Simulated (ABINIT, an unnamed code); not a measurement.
## Ge2Sb2Te5 (P-3m1): changed settings of a GW run in ABINIT

What do changed inputs do to GW on Ge2Sb2Te5 (P-3m1)?

Method: PBE and many-body steps on it, plane waves, in ABINIT 10.8.3.

### 1. The structure

Symmetry: P-3m1, No. 164, trigonal system. The conventional cell has a = 4.294 Å, b = 4.294 Å, c = 17.101 Å, α = 90.00°, β = 90.00°, γ = 120.00°. Nearest to Ge lie 6 Te at 3.00 to 3.04 Å. Nearest to Sb lie 6 Te at 3.01 to 3.20 Å. Nearest to Te lie 6 Ge at 3.04 Å. Te has 3 Ge at 3.00 Å and 3 Sb at 3.20 Å nearest. Nearest to Te lie 3 Sb at 3.01 Å. Farther neighbours and most contacts between anions are not listed.

The cell and positions are those that the Materials Project relaxed with its own functionals (PBE, PBE+U or r2SCAN), kept fixed. Spin-orbit coupling is left out unless a step names it.

### 2. Screening, 3×3×1 mesh, 186 bands, screening to 114.3 eV

This step: ABINIT 10.8.3; RPA screening on PBE, plane waves, norm-conserving pseudopotentials.

The RPA dielectric matrix is built and inverted for each q.

run.abi reads:

```
acell 3*1.0 Angstrom
rprim 
  4.294064424821 -0.000000000005 0.000000000000
  -2.147032212406 3.718768877384 0.000000000000
  0.000000000000 0.000000000000 17.101346000000
ntypat 3
znucl 32 51 52
natom 9
typat 1 1 2 2 3 3 3 3 3
xred 
  0.333333333333 0.666666666667 0.897105000000
  0.666666666667 0.333333333333 0.102895000000
  0.000000000000 0.000000000000 0.679932000000
  0.000000000000 0.000000000000 0.320068000000
  0.000000000000 0.000000000000 0.000000000000
  0.666666666667 0.333333333333 0.798458000000
  0.333333333333 0.666666666667 0.201542000000
  0.333333333333 0.666666666667 0.580108000000
  0.666666666667 0.333333333333 0.419892000000
pp_dirpath "pseudos"
pseudos "Ge.upf, Sb.upf, Te.upf"
ecut 56
ngkpt 3 3 1
nshiftk 1
shiftk 0 0 0
kptopt 1
chksymbreak 0
istwfk *1
occopt 1
irdwfk 1
optdriver 3
nband 186
ecuteps 4.2
inclvkb 2
awtr 1
symchi 1
indata_prefix "in"
outdata_prefix "out"
tmpdata_prefix "tmp"
```

Launch:

```console
$ OMP_NUM_THREADS=1 mpirun -n 4 abinit run.abi > log
```

Output:

```text
.Version 10.8.3 of ABINIT. v10.8.2 released Aug 2026.

 Symmetries : space group P-3 m 1 (#164); Bravais hP (primitive hexag.)
[... echo of the input left out ...]
== DATASET  1 ==================================================================
-   mpi_nproc: 4, omp_nthreads: 1 (-1 if OMP is not activated)

--- !DatasetInfo
iteration_state: {dtset: 1, }
dimensions: {natom: 9, nkpt: 3, mband: 186, nsppol: 1, nspinor: 1, nspden: 1, mpw: 37003, }
cutoff_energies: {ecut:  56.0, pawecutdg:  -1.0, }
electrons: {nelect:   2.10000000E+02, charge:   0.00000000E+00, occopt:   1.00000000E+00, tsmear:   1.00000000E-02, }

 SCREENING: Calculation of the susceptibility and dielectric matrices

 Based on a program developped by R.W. Godby, V. Olevano, G. Onida, and L. Reining.
 Incorporated in ABINIT by V. Olevano, G.-M. Rignanese, and M. Torrent.
.Using double precision arithmetic ; gwpc =  8

[... cell and pseudopotentials left out ...]
--------------------------------------------------------------------------------

 ==== K-mesh for the wavefunctions ====
 Number of points in the irreducible wedge :     3
[... list of points left out ...]
 Together with 12 symmetry operations and time-reversal symmetry
 yields     9 points in the full Brillouin Zone.

 ==== Q-mesh for the screening function ====
 Number of points in the irreducible wedge :     3
[... list of points left out ...]
 Together with 12 symmetry operations and time-reversal symmetry
 yields     9 points in the full Brillouin Zone.

 setmesh: FFT mesh size selected  =    32x   32x  144
          total number of points  =       147456

 vcoul_init : cutoff-mode = AUXILIARY_FUNCTION
 q-points for optical limit:   1
     1)      0.000010    0.000020    0.000030

- screening: taking advantage of time-reversal symmetry
- Maximum band index for partially occupied states nbvw = 105
- Remaining bands to be divided among processors   nbcw = 81
- Number of bands treated by each node ~20

 Number of electrons calculated from density =  210.0000; Expected =  210.0000
 average of density, n =  0.113953
 r_s =    1.2796
 omega_plasma =   32.5625 [eV]

 calculating chi0 at frequencies [eV] :
  1    0.000000E+00    0.000000E+00
  2    0.000000E+00    3.256251E+01

--------------------------------------------------------------------------------
  q-point number  1        q = ( 0.000000, 0.000000, 0.000000) [r.l.u.]
--------------------------------------------------------------------------------
[... chi0 elements left out ...]
 For q-point:  0.000010 0.000020 0.000030
  dielectric constant = 567.9558
  dielectric constant without local fields = 624.5996

  Average fulfillment of the sum rule on Im[epsilon] for q-point    1 :     25.41  [%]
[... wings left out ...]
  q-point number  2        q = ( 0.333333, 0.000000, 0.000000) [r.l.u.]
--------------------------------------------------------------------------------
[... chi0 elements left out ...]
  Average fulfillment of the sum rule on Im[epsilon] for q-point    2 :     23.27  [%]

 [... 1 further q-points ...]
```

It took 7.8 min on 4 MPI ranks of Arm Neoverse V2, shared host; peak memory 7.3 GiB.

Numbers from this step:

```yaml
eps_infinity_with_local_fields_on_this_mesh_along_the_program_s_q_direction: 568.0
the_same_without_local_fields: 624.6
plasma_frequency: 32.56 eV
plane_waves_in_the_screening_matrix: 761
```

Local fields lower ε∞ by 9 %. The value itself is an artefact of the mesh, where one narrow direct gap carries too much weight.

### 3. Base

The self-energy is evaluated for the states that the input lists, and the levels follow from it, in one-shot runs by the linearised quasiparticle equation.

This step: G0W0 on PBE, plane waves, norm-conserving pseudopotentials.

run.abi: that of step 2 with these lines changed.

```diff
@@ -30,8 +30,15 @@
 irdwfk 1
-optdriver 3
+optdriver 4
 nband 186
+gwcalctyp 0
+ecutsigx 56
+symsigma 1
+nkptgw 1
+kptgw 
+  0.0000000000 0.0000000000 0.0000000000
+bdgw 
+  104 107
 ecuteps 4.2
-inclvkb 2
-awtr 1
-symchi 1
+irdscr 1
+ppmodel 1
 indata_prefix "in"
```

Output:

```text
.Version 10.8.3 of ABINIT. v10.8.2 released Aug 2026.

 Symmetries : space group P-3 m 1 (#164); Bravais hP (primitive hexag.)
[... echo of the input left out ...]
== DATASET  1 ==================================================================
-   mpi_nproc: 4, omp_nthreads: 1 (-1 if OMP is not activated)

--- !DatasetInfo
iteration_state: {dtset: 1, }
dimensions: {natom: 9, nkpt: 3, mband: 186, nsppol: 1, nspinor: 1, nspden: 1, mpw: 37003, }
cutoff_energies: {ecut:  56.0, pawecutdg:  -1.0, }
electrons: {nelect:   2.10000000E+02, charge:   0.00000000E+00, occopt:   1.00000000E+00, tsmear:   1.00000000E-02, }

 SIGMA: Calculation of the GW corrections

 Based on a program developped by R.W. Godby, V. Olevano, G. Onida, and L. Reining.
 Incorporated in ABINIT by V. Olevano, G.-M. Rignanese, and M. Torrent.
.Using double precision arithmetic ; gwpc =  8

[... cell and pseudopotentials left out ...]
--------------------------------------------------------------------------------

 ==== K-mesh for the wavefunctions ====
 Number of points in the irreducible wedge :     3
[... list of points left out ...]
 Together with 12 symmetry operations and time-reversal symmetry
 yields     9 points in the full Brillouin Zone.

 ==== Q-mesh for screening function ====
 Number of points in the irreducible wedge :     3
[... list of points left out ...]
 Together with 12 symmetry operations and time-reversal symmetry
 yields     9 points in the full Brillouin Zone.

 vcoul_init : cutoff-mode = AUXILIARY_FUNCTION
 q-points for optical limit:   1
     1)      0.000010    0.000020    0.000030
 setmesh: FFT mesh size selected  =    48x   48x  225
          total number of points  =       518400

 Number of electrons calculated from density =  210.0000; Expected =  210.0000
 average of density, n =  0.113953
 r_s =    1.2796
 omega_plasma =   32.5625 [eV]

 === KS Band Gaps ===
  >>>> For spin  1
   Minimum direct gap =   0.2753 [eV], located at k-point      :   0.0000  0.0000  0.0000
   Fundamental gap    =   0.2753 [eV], Top of valence bands at :   0.0000  0.0000  0.0000
                                       Bottom of conduction at :   0.0000  0.0000  0.0000
 SIGMA fundamental parameters:
 PLASMON POLE MODEL  1
 number of plane-waves for SigmaX                37003
 number of plane-waves for SigmaC and W            761
 number of plane-waves for wavefunctions         37003
 number of bands                                   186
 number of independent spin polarizations            1
 number of spinorial components                      1
 number of k-points in IBZ                           3
 number of q-points in IBZ                           3
 number of symmetry operations                      12
 number of k-points in BZ                            9
 number of q-points in BZ                            9
 number of frequencies for dSigma/dE                 9
 frequency step for dSigma/dE [eV]                0.25
 number of omega for Sigma on real axis              0
 max omega for Sigma on real axis  [eV]           0.00
 zcut for avoiding poles [eV]                     0.10

 EPSILON^-1 parameters (SCR file):
 dimension of the eps^-1 matrix on file            761
 dimension of the eps^-1 matrix used               761
 number of plane-waves for wavefunctions         37003
 number of bands                                   186
 number of q-points in IBZ                           3
 number of frequencies                               2
 number of real frequencies                          1
 number of imag frequencies                          1

 matrix elements of self-energy operator (all in [eV])

 Perturbative Calculation

--- !SelfEnergy_ee
iteration_state: {dtset: 1, }
kpoint     : [   0.000,    0.000,    0.000, ]
spin       : 1
KS_gap     :    0.275
QP_gap     :    0.258
Delta_QP_KS:   -0.017
data: !SigmaeeData |
     Band     E0 <VxcDFT>   SigX SigC(E0)      Z dSigC/dE  Sig(E)    E-E0       E
      104   6.395 -12.915 -13.829   1.570   0.780  -0.281 -12.403   0.512   6.907
      105   7.239 -13.099 -13.759   1.409   0.783  -0.277 -12.513   0.587   7.826
      106   7.515 -11.704  -8.550  -2.428   0.783  -0.277 -11.135   0.569   8.084
      107   7.515 -11.704  -8.550  -2.428   0.783  -0.277 -11.135   0.569   8.084

== END DATASET(S) ==============================================================
================================================================================

 -outvars: echo values of variables after computation  --------
           etotal      0.0000000000E+00
            nband         186
             nkpt           3
          spgroup         164
 [... the other variables as echoed above ...]

 Calculation completed.
```

Wall time 28 s (4 MPI ranks); peak memory 5.3 GiB.

Numbers from this step:

```
G0W0 gap on the points computed              : 0.258 eV
starting gap on the mesh                     : 0.2751 eV
k of the valence top                         : 0, 0, 0
k of the conduction bottom                   : 0, 0, 0
Z at the valence top                         : 0.783
Z at the conduction bottom                   : 0.783
least direct G0W0 gap on the computed points : 0.258 eV
```

The gap on the mesh goes from 0.28 eV to 0.26 eV, a correction of −0.02 eV.

### 4. Smaller part of the screening matrix

run.abi: that of step 3 with these lines changed.

```diff
@@ -40,3 +40,3 @@
   104 107
-ecuteps 4.2
+ecuteps 1.1
 irdscr 1
```

Output:

```text
.Version 10.8.3 of ABINIT. v10.8.2 released Aug 2026.

 Symmetries : space group P-3 m 1 (#164); Bravais hP (primitive hexag.)
[... echo of the input left out ...]
== DATASET  1 ==================================================================
-   mpi_nproc: 4, omp_nthreads: 1 (-1 if OMP is not activated)

--- !DatasetInfo
iteration_state: {dtset: 1, }
dimensions: {natom: 9, nkpt: 3, mband: 186, nsppol: 1, nspinor: 1, nspden: 1, mpw: 37003, }
cutoff_energies: {ecut:  56.0, pawecutdg:  -1.0, }
electrons: {nelect:   2.10000000E+02, charge:   0.00000000E+00, occopt:   1.00000000E+00, tsmear:   1.00000000E-02, }

 SIGMA: Calculation of the GW corrections

 Based on a program developped by R.W. Godby, V. Olevano, G. Onida, and L. Reining.
 Incorporated in ABINIT by V. Olevano, G.-M. Rignanese, and M. Torrent.
.Using double precision arithmetic ; gwpc =  8

[... cell and pseudopotentials left out ...]
--------------------------------------------------------------------------------

 ==== K-mesh for the wavefunctions ====
 Number of points in the irreducible wedge :     3
[... list of points left out ...]
 Together with 12 symmetry operations and time-reversal symmetry
 yields     9 points in the full Brillouin Zone.

 ==== Q-mesh for screening function ====
 Number of points in the irreducible wedge :     3
[... list of points left out ...]
 Together with 12 symmetry operations and time-reversal symmetry
 yields     9 points in the full Brillouin Zone.

 vcoul_init : cutoff-mode = AUXILIARY_FUNCTION
 q-points for optical limit:   1
     1)      0.000010    0.000020    0.000030
 setmesh: FFT mesh size selected  =    48x   48x  225
          total number of points  =       518400

 Number of electrons calculated from density =  210.0000; Expected =  210.0000
[...]
number of k-points in IBZ                           3
 number of q-points in IBZ                           3
 number of symmetry operations                      12
 number of k-points in BZ                            9
 number of q-points in BZ                            9
 number of frequencies for dSigma/dE                 9
 frequency step for dSigma/dE [eV]                0.25
 number of omega for Sigma on real axis              0
 max omega for Sigma on real axis  [eV]           0.00
 zcut for avoiding poles [eV]                     0.10

 EPSILON^-1 parameters (SCR file):
 dimension of the eps^-1 matrix on file            761
 dimension of the eps^-1 matrix used                93
 number of plane-waves for wavefunctions         37003
 number of bands                                   186
 number of q-points in IBZ                           3
 number of frequencies                               2
 number of real frequencies                          1
 number of imag frequencies                          1

 matrix elements of self-energy operator (all in [eV])

 Perturbative Calculation

--- !SelfEnergy_ee
iteration_state: {dtset: 1, }
kpoint     : [   0.000,    0.000,    0.000, ]
spin       : 1
KS_gap     :    0.275
QP_gap     :    0.207
Delta_QP_KS:   -0.068
data: !SigmaeeData |
     Band     E0 <VxcDFT>   SigX SigC(E0)      Z dSigC/dE  Sig(E)    E-E0       E
      104   6.395 -12.915 -13.829   1.607   0.789  -0.268 -12.369   0.547   6.941
      105   7.239 -13.099 -13.759   1.450   0.792  -0.262 -12.473   0.626   7.865
      106   7.515 -11.704  -8.550  -2.448   0.790  -0.265 -11.146   0.558   8.072
      107   7.515 -11.704  -8.550  -2.448   0.790  -0.265 -11.146   0.558   8.072

== END DATASET(S) ==============================================================
================================================================================

 -outvars: echo values of variables after computation  --------
           etotal      0.0000000000E+00
            nband         186
             nkpt           3
          spgroup         164
 [... the other variables as echoed above ...]

 Calculation completed.
```

The job ended after 16 s (4 MPI ranks; peak memory 5 GiB; 64 s of CPU time).

This step gave:

| Quantity | Value |
| --- | --- |
| G0W0 gap on the points computed | 0.2070 eV |
| starting gap on the mesh | 0.2751 eV |
| k of the valence top | 0, 0, 0 |
| k of the conduction bottom | 0, 0, 0 |
| Z at the valence top | 0.792 |
| Z at the conduction bottom | 0.79 |
| least direct G0W0 gap on the computed points | 0.2070 eV |

(Continued in part 2 of 2.)

[Paths, hosts, dates, memory and timing lines, banners, echoed tables and standing remarks are left out of the program output.]

[Logs are printed without paths, hosts, clocks, repeated set-up lines and the standing remarks that a program may print on its own settings, such as how far it seeks lower states.]

[Runs of the session that timed out or met a known fault of the program may be left out.]

[Hosts, paths, dates, database ids (printed as entryN), source tags and the programs' standing remarks are cut or masked in the printed files.]

[G0W0 gaps are taken among the corrected bands and points alone; a level outside them can change the order at an edge.]

[Where the unnamed code stands beside ABINIT at settings called matched, ABINIT's density can come from a denser mesh and the files from another edition; pairs whose starting gaps differed by over 0.03 eV were left out, so agreement reads better than it is.]
